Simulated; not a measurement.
## Charge state 0 of V_O in ZrO2 (P2_1/c)

Aim: the structure, spin and electronic states of V_O in ZrO2 (P2_1/c) with charge 0. The model is a cell of 192 host atoms with 1 O taken out.

Main program and level: unnamed code; plane-wave PAW DFT, PBEsol; relaxation and single points of a defect supercell.

## 1. Set-up

The cell holds 191 atoms: 64 Zr and 127 O. Cell: a = 14.860 Å, b = 13.458 Å, c = 14.622 Å, α = 63.7°, β = 65.4°, γ = 61.9°. It derives from ZrO2 (space group P2_1/c). Nearest the centre at fractional (0.484, 0.437, 0.598): Zr30 at 2.05 Å, Zr96 at 2.06 Å, Zr79 at 2.15 Å, O85 at 2.54 Å, O166 at 2.58 Å, O178 at 2.80 Å, O35 at 2.80 Å, O140 at 2.83 Å.

Known beforehand: the electronic dielectric constant, principal values (5.00, 5.46, 5.47), and the static one, principal values (16.87, 21.49, 23.56), computed on the host (DFPT, PBEsol).

The cell's shortest repeat is 13.5 Å.

## 2. Geometry, PBEsol

Each atom starts 0.04 Å or so off its site in a random direction. Forces are taken at the zone centre alone.

q0.relax/input.yaml

```yaml
crystal:
  lattice:
    - [-0.87669963, 5.21122792, 5.2229316]
    - [4.25120869, 0.0, 5.2158191]
    - [5.12790832, 5.21122792, -0.0071125]
  atoms:
    - { symbol: Zr, position: [0.012203, 0.778323, 0.944525] }
    - { symbol: Zr, position: [0.512203, 0.278323, 0.444525] }
    - { symbol: Zr, position: [0.055475, 0.235051, 0.487797] }
    - { symbol: Zr, position: [0.555475, 0.735051, 0.987797] }
    - { symbol: Zr, position: [0.444525, 0.264949, 0.012203] }
    - { symbol: Zr, position: [0.944525, 0.764949, 0.512203] }
    - { symbol: Zr, position: [0.487797, 0.721677, 0.555475] }
    - { symbol: Zr, position: [0.987797, 0.221677, 0.055475] }
    - { symbol: O, position: [0.467447, 0.3739, 0.696078] }
    - { symbol: O, position: [0.967447, 0.8739, 0.196078] }
    - { symbol: O, position: [0.303922, 0.037425, 0.032553] }
    - { symbol: O, position: [0.803922, 0.537425, 0.532553] }
    - { symbol: O, position: [0.363433, 0.657054, 0.894285] }
    - { symbol: O, position: [0.863433, 0.157054, 0.394285] }
    - { symbol: O, position: [0.394285, 0.085228, 0.363433] }
    - { symbol: O, position: [0.894285, 0.585228, 0.863433] }
    - { symbol: O, position: [0.105715, 0.414772, 0.136567] }
    - { symbol: O, position: [0.605715, 0.914772, 0.636567] }
    - { symbol: O, position: [0.136567, 0.842946, 0.605715] }
    - { symbol: O, position: [0.636567, 0.342946, 0.105715] }
    - { symbol: O, position: [0.196078, 0.462575, 0.467447] }
    - { symbol: O, position: [0.696078, 0.962575, 0.967447] }
    - { symbol: O, position: [0.032553, 0.1261, 0.803922] }
    - { symbol: O, position: [0.532553, 0.6261, 0.303922] }
  supercell: [2, 2, 2]
  defects: [{ vacancy: 33 }]
basis:
  ecutwfc: 420
  xc_grid: 2
hamiltonian:
  xc: pbesol
  pseudopotentials: { kind: paw, paw: { folder: soft_1 }, xc_functional: pbe }
kpoints:
  mp_grid: { grid: [1, 1, 1] }
scf:
  occupations: { method: fixed }
  max_iter: 100
output:
  forces: true
  charged_corrections:
    epsilon: [[5.4, 0.0, 0.17], [0.0, 5.46, 0.0], [0.17, 0.0, 5.07]]
    static_epsilon: [[23.33, 0.0, 1.23], [0.0, 21.49, 0.0], [1.23, 0.0, 17.1]]
    defect_position: [0.483723, 0.43695, 0.598039]
relax:
  f_tol: 0.02
  max_steps: 60
  random_displacement: { amplitude: 0.04, seed: 2316 }
checkpoint:
  write: "../q0.relax.run"
  compress: false
  write_wavefunctions: true
  write_every: 100000
```

The run is started by

```
$ dft run input.yaml --threads 32 --pin off --max-ram 84787MiB --backend cuda --events-out ev --progress --plain --runs-dir out --max-vram 78GiB
```

Numbers of over 12 decimals in the logs are rounded to 6 here.

What it wrote:

```text
[... repeated set-up lines and file paths are left out, and long positions are rounded to six places ...]
Engine: dft, aarch64-unknown-linux-gnu
Pseudopotentials: kind: paw
Pseudopotential: Zr, paw, valence charge 12, recommended cutoff 420 eV (normal), soft_1/Zr.paw
Pseudopotential: O, paw, valence charge 6, recommended cutoff 420 eV (normal), soft_1/O.paw
Functional definition: PBEsol
  exchange = pbesol_x
  correlation = pbesol_c
[...]
Crystal: 191 atoms, lattice volume = 2232.613 Å³
Basis set: ecut = 420 eV, 43657 PW (Γ), exchange–correlation on 200×180×200 points (8 copies of the dense FFT grid, shifted against one another)
Bands: 956, of which v1, the nominal top of the filled ones, is band 765 counted from 1 (764 counted from 0)
Symmetry: 1 space group operations
k-points: 1
Non-local potential: Zr, projectors of the file, l = 0: 3, l = 1: 2, l = 2: 2, l = 3: 1
Non-local potential: O, projectors of the file, l = 0: 2, l = 1: 2, l = 2: 1
PAW form: soft (Blöchl's): semilocal exchange-correlation on the pseudo side does not see the compensation charge
PAW frozen core: Zr, regenerated for the run's functional, and the local potential with it (the file was generated under x = pbe(κ = 0.804, μ = 0.219515), c = pbe(β = 0.066725))
PAW frozen core: O, regenerated for the run's functional, and the local potential with it (the file was generated under x = pbe(κ = 0.804, μ = 0.219515), c = pbe(β = 0.066725))
PAW one-centre angular grid: Zr, 590 points (default); XC on 64 Gauss nodes
PAW one-centre angular grid: O, 110 points (default); XC on 64 Gauss nodes
Initial density: superposition of atomic densities (chi_scale 0.1, normalization cell, long waves kept (reshape's long-wave potential 0.27 eV rms))
Initial wavefunctions: pseudopotential atomic-orbital guess
[...]
Functional: x = pbesol(κ = 0.804, μ = 0.123457), c = pbesol(β = 0.046)
SCF iter   1: F=—  HF=-335812.355808 eV  |Δ(HF+E_count)|=         —  Δρ=5.23e-2  dr2=6.00e1  Hψ=2901
preconditioner: auto → Resta (q_TF=auto, 2.562 Å⁻¹)  ε∞=4.1  [insulator: Δε(μ)=1.512 eV  Ē_g=16.773 eV  n_scr=624 (ndim 8)  ℏωp=29.4 eV  f_vac=0.000  ε∞_Penn≈4.1]
SCF iter   2: F=—  HF=-335806.532672 eV  |Δ(HF+E_count)|=    5.82e0  Δρ=3.06e-2  dr2=1.92e1  Hψ=1543
[...]
SCF iter  10: F=-335804.252832 eV  HF=-335804.252835 eV  |Δ(HF+E_count)|=   5.73e-6  Δρ=1.57e-5  dr2=4.77e-6  Hψ=2428
SCF 1 converged in 10 iterations: F = -335804.252832 eV  dr2 = 4.77e-6
  greatest PAW one-centre occupation: 0.996 electrons in one spin orbital (limit 2), on the Zr atom at site 4 (counted from 0), in its partial waves of l = 0
relax step   1: F+E_penalty+E_count = -335804.25283219 eV  Δ(F+E_penalty+E_count) = +0.000e0 eV  max|allowed force component| = 1.660e0 eV/Å  Δτ_max = 0.0000 Å  (10 SCF iters, dr2 threshold 1.00e-5 eV, accepted)
[... the SCF cycles and remarks between the steps are left out from here to the last step ...]
relax step   2: F+E_penalty+E_count = -335806.18142391 eV  Δ(F+E_penalty+E_count) = -1.929e0 eV  max|allowed force component| = 7.601e-1 eV/Å  Δτ_max = 0.1087 Å  (6 SCF iters, dr2 threshold 1.00e-4 eV, accepted)
relax step   3: F+E_penalty+E_count = -335806.95882661 eV  Δ(F+E_penalty+E_count) = -7.774e-1 eV  max|allowed force component| = 9.493e-2 eV/Å  Δτ_max = 0.0671 Å  (6 SCF iters, dr2 threshold 3.61e-5 eV, accepted)
relax step   4: F+E_penalty+E_count = -335806.97128108 eV  Δ(F+E_penalty+E_count) = -1.245e-2 eV  max|allowed force component| = 7.540e-2 eV/Å  Δτ_max = 0.0438 Å  (7 SCF iters, dr2 threshold 5.63e-7 eV, accepted)
relax step   5: F+E_penalty+E_count = -335806.97245611 eV  Δ(F+E_penalty+E_count) = -1.175e-3 eV  max|allowed force component| = 3.469e-2 eV/Å  Δτ_max = 0.0191 Å  (7 SCF iters, accepted)
relax step   6: F+E_penalty+E_count = -335806.97259206 eV  Δ(F+E_penalty+E_count) = -1.359e-4 eV  max|allowed force component| = 3.288e-2 eV/Å  Δτ_max = 0.0178 Å  (7 SCF iters, accepted)
relax step   7: F+E_penalty+E_count = -335806.97277886 eV  Δ(F+E_penalty+E_count) = -1.868e-4 eV  max|allowed force component| = 2.475e-2 eV/Å  Δτ_max = 0.0110 Å  (6 SCF iters, accepted)
[...]
SCF iter   1: F=—  HF=-335806.971354 eV  |Δ(HF+E_count)|=         —  Δρ=1.20e-4  dr2=2.04e-4  Hψ=1818
[...]
SCF iter   2: F=—  HF=-335806.972790 eV  |Δ(HF+E_count)|=   1.44e-3  Δρ=6.18e-5  dr2=5.07e-5  Hψ=1533
SCF iter   3: F=—  HF=-335806.973171 eV  |Δ(HF+E_count)|=   3.81e-4  Δρ=2.94e-5  dr2=1.49e-5  Hψ=1389
SCF iter   4: F=—  HF=-335806.973168 eV  |Δ(HF+E_count)|=   2.58e-6  Δρ=5.52e-6  dr2=5.85e-7  Hψ=1259
SCF iter   5: F=-335806.973168 eV  HF=-335806.973168 eV  |Δ(HF+E_count)|=   3.31e-8  Δρ=1.53e-6  dr2=4.63e-8  Hψ=3194
SCF 8 converged in 5 iterations: F = -335806.973168 eV  dr2 = 4.63e-8
relax step   8: F+E_penalty+E_count = -335806.97316830 eV  Δ(F+E_penalty+E_count) = -3.894e-4 eV  max|allowed force component| = 3.792e-3 eV/Å  Δτ_max = 0.0046 Å  (5 SCF iters, accepted)
[...]
NSCF: frozen V_eff on 1 k-points
the band table was solved once a step of the walk had ended and its energy, with any forces and stress, was formed, with the checks that follow a solve (4441 applications of the Hamiltonian). They found nothing against the state; [...]
SCF converged after 5 iterations
Free energy (F): -335806.973168 eV
Harris-Foulkes:  -335806.973168 eV  (|F-HF|=6.81e-9)
Internal energy: -335806.973168 eV  (E = F + TS)
E sigma→0 (E₀):  -335806.973168 eV
Fermi energy:    13.261749 eV
--- Per-component energies (eV) ---
  E_band       = -5906.495578
  E_kinetic    = 41728.274138
  E_local      = -79206.707537  (includes V_loc(G=0)·N_el)
  E_nonlocal   = 11388.361587
  E_hartree    = 27538.698666
  E_xc         = -18926.069393
  E_vxc        = -23342.612704  (∫ρ·V_xc dr)
  E_paw        = -206120.003862  (= ΣΔE_a)
  E_vpaw       = -11551.304961  (= ΣTr[D̂ρ^β])
  E_aug_tail   = 0.097205  (compensation charges beyond the density's cutoff)
  E_ewald      = -112224.711682
  E_core_change = 15.087708  (= ΣΔE_core)
  E_smearing   = -0.000000  (= −TS)
  E_closure    = 0.000000  (closes the sum)
  Σ components = -335806.973168   (vs F -335806.973168, Δ=0.00e0)
--- Forces (eV/Å), atoms counted from 1 ---
  atom   1  Zr     0.00097742    -0.00000085    -0.00035248
  atom   2  Zr     0.00034774     0.00057630    -0.00158727
  [... 4 atoms left out ...]
  [... 185 more lines of this table ...]
  max |Σ_I F_I| component: 3.28e-5 eV/Å
--- Band table (eV) ---
  k-point 0: bands = ["-36.9210", "-36.9075", "-36.9043", "-36.9019", "-36.8994", "-36.8979", "-36.8952", "-36.8922", "-36.8906", [... rest cut ...]
--- Relaxed structure (8 steps of the walk, 8 accepted, 0 SCFs on fresh bases) ---
  F+E_penalty+E_count = -335806.97316830 eV   max|allowed force component| = 3.792e-3 eV/Å
  atoms:
    - { symbol: Zr, position: [0.005518, 0.389157, 0.472750] }
    - { symbol: Zr, position: [0.256052, 0.139295, 0.222296] }
    [... 4 atoms left out ...]
  [... 185 more lines of this table ...]
```

Elapsed: 11 s, on 1 × NVIDIA GB200 with 32 threads of Arm Neoverse V2, shared host; peak memory 2.2 GiB.

Relaxation path:

```
step  energy less that of the first step (eV)  largest force component (eV/Å)
   1                                   0.0000                          1.6596
   2                                  -1.9286                          0.7601
   3                                  -2.7060                          0.0949
   4                                  -2.7184                          0.0754
   5                                  -2.7196                          0.0347
   6                                  -2.7198                          0.0329
   7                                  -2.7199                          0.0247
   8                                  -2.7203                          0.0038
```

The atoms that moved most (Å, from the sites as typed, ahead of the random displacement, the mean shift of all atoms taken out):

```
atom      dx      dy      dz  length
O140  -0.032  -0.061   0.056   0.089
 O85  -0.080   0.007  -0.014   0.081
 O35  -0.028  -0.035   0.060   0.075
 O22   0.025   0.045  -0.014   0.054
O166   0.006   0.031  -0.037   0.049
O178   0.021   0.011  -0.026   0.035
Zr30  -0.018  -0.019   0.022   0.034
 O33  -0.012   0.018   0.023   0.031
```

The largest force component ends at 0.0038 eV/Å, within the tolerance of 0.02 eV/Å. The energy fell by 2.72 eV, counted from the randomly displaced start.

The atoms nearest to the centre after the run:

```
atom  distance (Å)
Zr30         2.020
Zr96         2.063
Zr79         2.169
 O85         2.465
O166         2.529
 O35         2.727
O140         2.766
O178         2.774
 O22         2.785
```

## 3. Single point

q0.gamma/input.yaml

```yaml
crystal:
  checkpoint: "../q0.relax.run"
  host: checkpoint
basis:
  ecutwfc: 420
  xc_grid: 2
hamiltonian:
  xc: pbesol
  pseudopotentials: { kind: paw, paw: { folder: soft_1 }, xc_functional: pbe }
kpoints:
  mp_grid: { grid: [1, 1, 1] }
scf:
  occupations: { method: fixed }
  max_iter: 100
output:
  forces: true
  charged_corrections:
    epsilon: [[5.4, 0.0, 0.17], [0.0, 5.46, 0.0], [0.17, 0.0, 5.07]]
    static_epsilon: [[23.33, 0.0, 1.23], [0.0, 21.49, 0.0], [1.23, 0.0, 17.1]]
    defect_position: [0.483723, 0.43695, 0.598039]
  eigenvalues: true
checkpoint:
  read: "../q0.relax.run"
  write: "../q0.gamma.run"
  compress: false
  write_wavefunctions: false
  write_every: 100000
```

What it wrote:

```text
[...]
crystal.checkpoint: the structure is that of <dir>, a `relax` run, at its step 8: its result, under pbesol at a charge of 0 e; 191 atoms read, 0 with a starting moment; crystal.structure_sha256 for this input is
[...]
device memory: the entry about to start is reckoned to put 7.4 GiB on a device that reports 171.3 GiB free (of which the cap on the GPU budget leaves the run 78.0 GiB)
GPU FFT provider: cuFFT
GPU libraries: cuBLAS 13.8.1, cuFFT 12.4.0, cuSOLVER 12.3.2
GPU matrix products: emulated (plane waves: as basis.precision tells), large ones in fixed point in workspaces of 1.00 GiB
Crystal: 191 atoms, lattice volume = 2232.613 Å³
Basis set: ecut = 420 eV, 43657 PW (Γ), exchange–correlation on 200×180×200 points (8 copies of the dense FFT grid, shifted against one another)
Bands: 956, of which v1, the nominal top of the filled ones, is band 765 counted from 1 (764 counted from 0)
Symmetry: 1 space group operations
[...]
k-points: 1
[...]
GPU buffer pool allocated for 900000 grid points (all kernels)
GPU transforms: local potential and band sums: pruned to the plane-wave sphere, on 100×90×100
[...]
SCF iter   1: F=—  HF=-335806.973168 eV  |Δ(HF+E_count)|=         —  Δρ=1.53e-6  dr2=4.63e-8  Hψ=2325
[...]
SCF iter   2: F=-335806.973168 eV  HF=-335806.973168 eV  |Δ(HF+E_count)|=   3.67e-9  Δρ=7.82e-7  dr2=1.31e-8  Hψ=2105
SCF 1 converged in 2 iterations: F = -335806.973168 eV  dr2 = 1.31e-8
[...]
SCF converged after 2 iterations
Free energy (F): -335806.973168 eV
[...]
Internal energy: -335806.973168 eV  (E = F + TS)
E sigma→0 (E₀):  -335806.973168 eV
Fermi energy:    13.261742 eV
[...]
--- Forces (eV/Å), atoms counted from 1 ---
  atom   1  Zr     0.00099332    -0.00000003    -0.00035145
  atom   2  Zr     0.00034298     0.00056762    -0.00158559
  [... 4 atoms left out ...]
  [... 185 more lines of this table ...]
  max |Σ_I F_I| component: 1.93e-5 eV/Å
--- Band table (eV) ---
[...]
```

The job ended after 2 s (1 × NVIDIA GB200 with 32 threads; peak memory 1.8 GiB).

[end of part 1 of 2]

[Logs are printed without paths, hosts, clocks, repeated set-up lines and the standing remarks that a program may print on its own settings, such as how far it seeks lower states.]

[Hosts, paths, dates, database ids (printed as entryN), source tags and the programs' standing remarks are cut or masked in the printed files.]

[A defect's name tells the site on which it was built; relaxed atoms can leave that site.]

[For some hosts the program warned that the k-mesh of the response run may be too coarse for force constants and the static dielectric constant; such warnings are not shown here.]
